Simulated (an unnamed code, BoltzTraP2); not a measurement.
# Al2O3 (Corundum): gap and masses at several levels of theory

Aim: how much do the gap and the masses of Al2O3 (Corundum) depend on the level of theory, and what does each level cost?

Calculated with the unnamed code; DFT LDA, scalar-relativistic, plane waves, PAW, in the first sound run; inputs show where later runs differ.

**What experiment says.**

“Multi-petahertz electron interference in Cr:Al2O3 solid-state material” (2018, pmc:5906618) quotes from earlier work for Al2O3, alpha (corundum) (high-purity reference sample): band gap (optical band gap of host from absorption) 8.7 eV [literature value quoted for a high-purity sample; optical absorption edge, temperature …].

This is a report of a sequence of runs, with most program output left out.

## Step 1: The structure

Symmetry: R-3c, No. 167, trigonal system. Conventional cell: a = 4.761 Å, b = 4.761 Å, c = 12.996 Å, α = 90.00°, β = 90.00°, γ = 120.00°. Al has 6 O at 1.85 to 1.97 Å nearest. O has 4 Al at 1.85 to 1.97 Å nearest. Farther neighbours and most contacts between anions are not listed.

## Step 2: The cell as tabulated

The cell keeps its given size, so that the results do not carry the functional's error in volume. The ions relax in it.

The input, input.yaml:

```yaml
crystal:
  lattice:
    - [2.38025, 1.374238, 4.331867]
    - [-2.38025, 1.374238, 4.331867]
    - [0.0, -2.748476, 4.331867]
  atoms:
    - { symbol: Al, position: [0.35216, 0.35216, 0.35216] }
    - { symbol: Al, position: [0.14784, 0.14784, 0.14784] }
    - { symbol: Al, position: [0.64784, 0.64784, 0.64784] }
    - { symbol: Al, position: [0.85216, 0.85216, 0.85216] }
    - { symbol: O, position: [0.55668, 0.94332, 0.25] }
    - { symbol: O, position: [0.25, 0.55668, 0.94332] }
    - { symbol: O, position: [0.94332, 0.25, 0.55668] }
    - { symbol: O, position: [0.44332, 0.05668, 0.75] }
    - { symbol: O, position: [0.75, 0.44332, 0.05668] }
    - { symbol: O, position: [0.05668, 0.75, 0.44332] }
kpoints:
  mp_grid: { grid: [6, 6, 6] }
hamiltonian:
  xc: lda
scf:
  occupations: { method: gaussian, width: 0.02 }
output:
  forces: true
  stress: true
  eigenvalues: true
  populations: true
relax:
  adjacent_minimum: "off"
  f_tol: 0.001
  max_steps: 60
```

Started as:

```
$ dft run input.yaml --threads 4 --pin off --max-ram 16384MiB --backend cpu --events-out ev --progress --plain --runs-dir out
```

Elapsed: 10 s, on 4 threads of Arm Neoverse N1, shared host; peak memory 0.42 GiB; 38 s of CPU time.

Hardly anything moved in the relaxation; the energy changed by under 0.2 meV an atom.

Numbers from this step:

* free energy: -5399.8269 eV
* pressure: -5.238 GPa
* energy per atom: -539.9827 eV
* volume per atom: 8.502 Å³
* VBM k: 0, 0, 0
* CBM k: 0, 0, 0
* gap on the ground-state mesh: 6.179 eV
* direct gap on the ground-state mesh: 6.179 eV

## Step 3: Effective masses

The curvature is taken from levels at small steps around each extremum, in 13 directions and at two step lengths.

The input, input.yaml:

```yaml
crystal:
  lattice:
    - [2.3802500188, 1.3742379891, 4.331867]
    - [-2.3802500188, 1.3742379891, 4.331867]
    - [0.0, -2.7484759782, 4.331867]
  atoms:
    - { symbol: Al, position: [0.3520371643, 0.3520371643, 0.3520371643] }
    - { symbol: Al, position: [0.1479628357, 0.1479628357, 0.1479628357] }
    - { symbol: Al, position: [0.6479628357, 0.6479628357, 0.6479628357] }
    - { symbol: Al, position: [0.8520371643, 0.8520371643, 0.8520371643] }
    - { symbol: O, position: [0.5556425398, 0.9443574602, 0.25] }
    - { symbol: O, position: [0.25, 0.5556425398, 0.9443574602] }
    - { symbol: O, position: [0.9443574602, 0.25, 0.5556425398] }
    - { symbol: O, position: [0.4443574602, 0.0556425398, 0.75] }
    - { symbol: O, position: [0.75, 0.4443574602, 0.0556425398] }
    - { symbol: O, position: [0.0556425398, 0.75, 0.4443574602] }
kpoints:
  mp_grid: { grid: [6, 6, 6] }
hamiltonian:
  xc: lda
scf:
  occupations: { method: gaussian, width: 0.01 }
  n_extra_bands: 16
output:
  eigenvalues: true
  eigenstates:
    kpoints:
      - [0.0, 0.0, 0.0]
      - [0.003030628, -0.003030628, 0.0]
      - [0.001749734, 0.001749734, -0.003499468]
      - [0.005515504, 0.005515504, 0.005515504]
      - [0.003380227, -0.000905729, -0.002474498]
      - [0.000905729, -0.003380227, 0.002474498]
      - [0.006043028, 0.001757073, 0.003900051]
      - [-0.001757073, -0.006043028, -0.003900051]
      [... 151 more points cut here ...]
checkpoint:
  read: start.run
  write: ck
  compress: false
  write_wavefunctions: false
  write_every: 100000
```

It took 11 s on 4 threads; peak memory 0.49 GiB; 43 s of CPU time.

Numbers from this step:

```yaml
gap: 6.179 eV
least_direct_gap_at_the_extrema: 6.179 eV
```

Principal masses from central differences at 0.008 and 0.03 1/Å; none where several bands meet, where no mass tensor could be fitted or where the gap at the point is too small for a parabola. Band extrema:

```
      band  point  k1    k2    k3  valleys in the zone  degeneracy  E - E_VBM (eV)  direct gap there (eV)  m1 (m_e)  m2 (m_e)  m3 (m_e)  DOS mass of one valley (m_e)  conductivity mass (m_e)  non-parabolicity (1/eV)
conduction      Γ   0     0     0                    1           1           6.179                  6.179     0.382     0.382     0.411                         0.392                    0.391                        -
   valence      Γ   0     0     0                    1           1               0                  6.179         -         -         -                             -                        -                        -
   valence      F   0  -0.5  -0.5                    3           1          -0.237                  9.634      1.02      3.02      13.2                          3.44                     2.16                        -
```

The refined gap is 6.179 eV, within a few meV of the value on the ground-state mesh.

## Step 4: Ground state, PBE with spin–orbit coupling

This step: DFT PBE, spin-orbit coupling, plane waves, PAW (unnamed code).

input.yaml, the sections that differ from step 3:

```yaml
hamiltonian:
  xc: pbe
  pseudopotentials: { kind: paw_fr }
scf:
  occupations: { method: gaussian, width: 0.01 }
output:
  forces: true
  stress: true
  eigenvalues: true
  populations: true
magnetization:
  noncollinear: true
  spin_orbit: true
# crystal, kpoints: as in step 3
# checkpoint: removed
```

It took 20 s on 4 threads; peak memory 0.79 GiB; 77 s of CPU time.

Numbers from this step:

- free energy: -5569.5646 eV
- pressure: 7.397 GPa
- energy per atom: -556.9565 eV
- gap on the ground-state mesh: 6.229 eV
- direct gap on the ground-state mesh: 6.229 eV

Between step 3 and this run (PBE spin-orbit and other band count) the value for the gap on the ground-state mesh moves from 6.18 eV to 6.23 eV.

## Step 5: Curvature at the band edges, PBE with spin–orbit coupling

input.yaml, as its differences from that of step 4:

```diff
@@ -23,7 +23,16 @@
   occupations: { method: gaussian, width: 0.01 }
+  n_extra_bands: 32
 output:
-  forces: true
-  stress: true
   eigenvalues: true
-  populations: true
+  eigenstates:
+    kpoints:
+      - [0.0, 0.0, 0.0]
+      - [0.003030628, -0.003030628, 0.0]
+      - [0.001749734, 0.001749734, -0.003499468]
+      - [0.005515504, 0.005515504, 0.005515504]
+      - [0.003380227, -0.000905729, -0.002474498]
+      - [0.000905729, -0.003380227, 0.002474498]
+      - [0.006043028, 0.001757073, 0.003900051]
+      - [-0.001757073, -0.006043028, -0.003900051]
+      [... 151 more points cut here ...]
 magnetization:
@@ -31 +40,7 @@
   spin_orbit: true
+checkpoint:
+  read: start.run
+  write: ck
+  compress: false
+  write_wavefunctions: false
+  write_every: 100000
```

The job ended after 2.8 min (4 threads; peak memory 1.3 GiB).

Numbers from this step:

```
gap                             : 6.229 eV
valence splittings              : 0.0188, 0.0489 eV below the top, at the valence-band maximum
least direct gap at the extrema : 6.229 eV
```

Principal masses from central differences at 0.008 and 0.03 1/Å; none where several bands meet, where no mass tensor could be fitted or where the gap at the point is too small for a parabola; none for the valence maximum, since another band lies close below it and the curvature changes within a few kT or between the two step lengths. Band extrema:

```
      band  point  k1    k2    k3  valleys in the zone  degeneracy  E - E_VBM (eV)  direct gap there (eV)  m1 (m_e)  m2 (m_e)  m3 (m_e)  DOS mass of one valley (m_e)  conductivity mass (m_e)  non-parabolicity (1/eV)
conduction      Γ   0     0     0                    1           2           6.229                  6.229     0.377     0.377     0.402                         0.385                    0.385                        -
   valence      Γ   0     0     0                    1           2               0                  6.229         -         -         -                             -                        -                        -
   valence      F   0  -0.5  -0.5                    3           2         -0.2461                  9.896      1.04      3.13      13.2                           3.5                     2.21                        -
```

The gap goes from 6.18 eV at the first level to 6.23 eV.

## Step 6: Self-consistent run, BLYP

This step: DFT BLYP, scalar-relativistic, plane waves, PAW (unnamed code).

input.yaml, the sections that differ from step 5:

```yaml
hamiltonian:
  xc: blyp
scf:
  occupations: { method: gaussian, width: 0.01 }
output:
  forces: true
  stress: true
  eigenvalues: true
  populations: true
# crystal, kpoints: as in step 5
# magnetization: removed
# checkpoint: removed
```

Wall time 3.1 s (4 threads); peak memory 0.41 GiB; 11 s of CPU time.

Numbers from this step:

```
free energy                         : -5594.8990 eV
pressure                            : 11.36 GPa
energy per atom                     : -559.4899 eV
gap on the ground-state mesh        : 6.497 eV
direct gap on the ground-state mesh : 6.497 eV
```

For the gap on the ground-state mesh, step 3 gave 6.18 eV; this run, with BLYP and other band count, gives 6.50 eV.

## Step 7: Effective masses, BLYP

Against step 3, at the same geometry, the functional changes.

input.yaml, as its differences from that of step 6:

```diff
@@ -22,6 +22,21 @@
   occupations: { method: gaussian, width: 0.01 }
+  n_extra_bands: 16
 output:
-  forces: true
-  stress: true
   eigenvalues: true
-  populations: true
+  eigenstates:
+    kpoints:
+      - [0.0, 0.0, 0.0]
+      - [0.003030628, -0.003030628, 0.0]
+      - [0.001749734, 0.001749734, -0.003499468]
+      - [0.005515504, 0.005515504, 0.005515504]
+      - [0.003380227, -0.000905729, -0.002474498]
+      - [0.000905729, -0.003380227, 0.002474498]
+      - [0.006043028, 0.001757073, 0.003900051]
+      - [-0.001757073, -0.006043028, -0.003900051]
+      [... 151 more points cut here ...]
+checkpoint:
+  read: start.run
+  write: ck
+  compress: false
+  write_wavefunctions: false
+  write_every: 100000
```

Total energies of two functionals don't compare.

The job ended after 11 s (4 threads; peak memory 0.51 GiB; 44 s of CPU time).

Numbers from this step:

```yaml
gap: 6.497 eV
least_direct_gap_at_the_extrema: 6.497 eV
```

Principal masses from central differences at 0.008 and 0.03 1/Å; none where several bands meet, where no mass tensor could be fitted or where the gap at the point is too small for a parabola. Band extrema:

```
      band  point  k1    k2    k3  valleys in the zone  degeneracy  E - E_VBM (eV)  direct gap there (eV)  m1 (m_e)  m2 (m_e)  m3 (m_e)  DOS mass of one valley (m_e)  conductivity mass (m_e)  non-parabolicity (1/eV)
conduction      Γ   0     0     0                    1           1           6.497                  6.497     0.393     0.393     0.419                         0.402                    0.402                        -
   valence      Γ   0     0     0                    1           1               0                  6.497         -         -         -                             -                        -                        -
   valence      F   0  -0.5  -0.5                    3           1         -0.2326                  10.13      1.07      3.32      13.6                          3.65                     2.29                        -
```

The gap goes from 6.18 eV at the first level to 6.50 eV.

## Step 8: Ground state, r2SCAN

The same cell under r2SCAN, with the cutoff that its files recommend.

This step: DFT r2SCAN, scalar-relativistic, plane waves, PAW (unnamed code).

input.yaml, the sections that differ from step 7:

```yaml
hamiltonian:
  xc: r2scan
scf:
  occupations: { method: gaussian, width: 0.01 }
output:
  forces: true
  stress: true
  eigenvalues: true
  populations: true
# crystal, kpoints: as in step 7
# checkpoint: removed
```

Elapsed: 7.9 s, on 4 threads; peak memory 0.71 GiB; 30 s of CPU time.

This step gave:

```
free energy                         : -5590.6257 eV
pressure                            : -0.1306 GPa
energy per atom                     : -559.0626 eV
gap on the ground-state mesh        : 7.133 eV
direct gap on the ground-state mesh : 7.133 eV
```

Against step 6 (now r2SCAN and cutoff 500 eV), the gap on the ground-state mesh goes from 6.50 to 7.13 eV.

## Step 9: Curvature at the band edges, r2SCAN

Against step 7, at the same geometry, the functional and the cutoff change.

input.yaml, as its differences from that of step 8:

```diff
@@ -22,6 +22,21 @@
   occupations: { method: gaussian, width: 0.01 }
+  n_extra_bands: 16
 output:
-  forces: true
-  stress: true
   eigenvalues: true
-  populations: true
+  eigenstates:
+    kpoints:
+      - [0.0, 0.0, 0.0]
+      - [0.003030628, -0.003030628, 0.0]
+      - [0.001749734, 0.001749734, -0.003499468]
+      - [0.005515504, 0.005515504, 0.005515504]
+      - [0.003380227, -0.000905729, -0.002474498]
+      - [0.000905729, -0.003380227, 0.002474498]
+      - [0.006043028, 0.001757073, 0.003900051]
+      - [-0.001757073, -0.006043028, -0.003900051]
+      [... 151 more points cut here ...]
+checkpoint:
+  read: start.run
+  write: ck
+  compress: false
+  write_wavefunctions: false
+  write_every: 100000
```

The cutoff isn't typed and follows the default for these files.

The job ended after 21 s (4 threads; peak memory 0.74 GiB; 82 s of CPU time).

Numbers from this step:

- gap: 7.133 eV
- least direct gap at the extrema: 7.133 eV

Principal masses from central differences at 0.008 and 0.03 1/Å; none where several bands meet, where no mass tensor could be fitted or where the gap at the point is too small for a parabola; none for the valence maximum, since another band lies close below it and the curvature changes within a few kT or between the two step lengths. Band extrema:

```
      band  point  k1    k2    k3  valleys in the zone  degeneracy  E - E_VBM (eV)  direct gap there (eV)  m1 (m_e)  m2 (m_e)  m3 (m_e)  DOS mass of one valley (m_e)  conductivity mass (m_e)  non-parabolicity (1/eV)
conduction      Γ   0     0     0                    1           1           7.133                  7.133     0.383     0.383     0.412                         0.392                    0.392                        -
   valence      Γ   0     0     0                    1           1               0                  7.133         -         -         -                             -                        -                        -
   valence      F   0  -0.5  -0.5                    3           1         -0.2571                  10.87      1.03      3.35      12.4                           3.5                     2.22                        -
```

The gap goes from 6.18 eV at the first level to 7.13 eV.

## Step 10: Self-consistent run, PBE

The same cell under PBE, so that only the level of theory changes.

This step: DFT PBE, scalar-relativistic, plane waves, PAW (unnamed code).

input.yaml, the sections that differ from step 9:

```yaml
hamiltonian:
  xc: pbe
scf:
  occupations: { method: gaussian, width: 0.01 }
output:
  forces: true
  stress: true
  eigenvalues: true
  populations: true
# crystal, kpoints: as in step 9
# checkpoint: removed
```

Elapsed: 3.1 s, on 4 threads; peak memory 0.41 GiB.

Numbers from this step:

- free energy: -5569.5499 eV
- pressure: 7.397 GPa
- energy per atom: -556.9550 eV
- gap on the ground-state mesh: 6.236 eV
- direct gap on the ground-state mesh: 6.236 eV

Against step 8 (now PBE and cutoff 420 eV), the gap on the ground-state mesh goes from 7.13 to 6.24 eV.

## Step 11: Effective masses, PBE

Against step 9, at the same geometry, the functional and the cutoff change.

input.yaml, as its differences from that of step 10:

```diff
@@ -22,6 +22,21 @@
   occupations: { method: gaussian, width: 0.01 }
+  n_extra_bands: 16
 output:
-  forces: true
-  stress: true
   eigenvalues: true
-  populations: true
+  eigenstates:
+    kpoints:
+      - [0.0, 0.0, 0.0]
+      - [0.003030628, -0.003030628, 0.0]
+      - [0.001749734, 0.001749734, -0.003499468]
+      - [0.005515504, 0.005515504, 0.005515504]
+      - [0.003380227, -0.000905729, -0.002474498]
+      - [0.000905729, -0.003380227, 0.002474498]
+      - [0.006043028, 0.001757073, 0.003900051]
+      - [-0.001757073, -0.006043028, -0.003900051]
+      [... 151 more points cut here ...]
+checkpoint:
+  read: start.run
+  write: ck
+  compress: false
+  write_wavefunctions: false
+  write_every: 100000
```

Wall time 11 s (4 threads); peak memory 0.49 GiB; 44 s of CPU time.

This step gave:

| Quantity | Value |
| --- | --- |
| gap | 6.236 eV |
| least direct gap at the extrema | 6.236 eV |

Principal masses from central differences at 0.008 and 0.03 1/Å; none where several bands meet, where no mass tensor could be fitted or where the gap at the point is too small for a parabola; none for the valence maximum, since another band lies close below it and the curvature changes within a few kT or between the two step lengths. Band extrema:

```
      band  point  k1    k2    k3  valleys in the zone  degeneracy  E - E_VBM (eV)  direct gap there (eV)  m1 (m_e)  m2 (m_e)  m3 (m_e)  DOS mass of one valley (m_e)  conductivity mass (m_e)  non-parabolicity (1/eV)
conduction      Γ   0     0     0                    1           1           6.236                  6.236     0.377     0.377     0.402                         0.385                    0.385                        -
   valence      Γ   0     0     0                    1           1               0                  6.236         -         -         -                             -                        -                        -
   valence      F   0  -0.5  -0.5                    3           1          -0.239                  9.896      1.04      3.13      13.2                           3.5                     2.21                        -
```

The gap goes from 6.18 eV at the first level to 6.24 eV.

[end of part 1 of 2]

[Launcher and loader lines and one remark on files are left out of these logs.]

[Logs are printed without paths, hosts, clocks, repeated set-up lines and the standing remarks that a program may print on its own settings, such as how far it seeks lower states.]

[Hosts, paths, dates, database ids (printed as entryN), source tags and the programs' standing remarks are cut or masked in the printed files.]
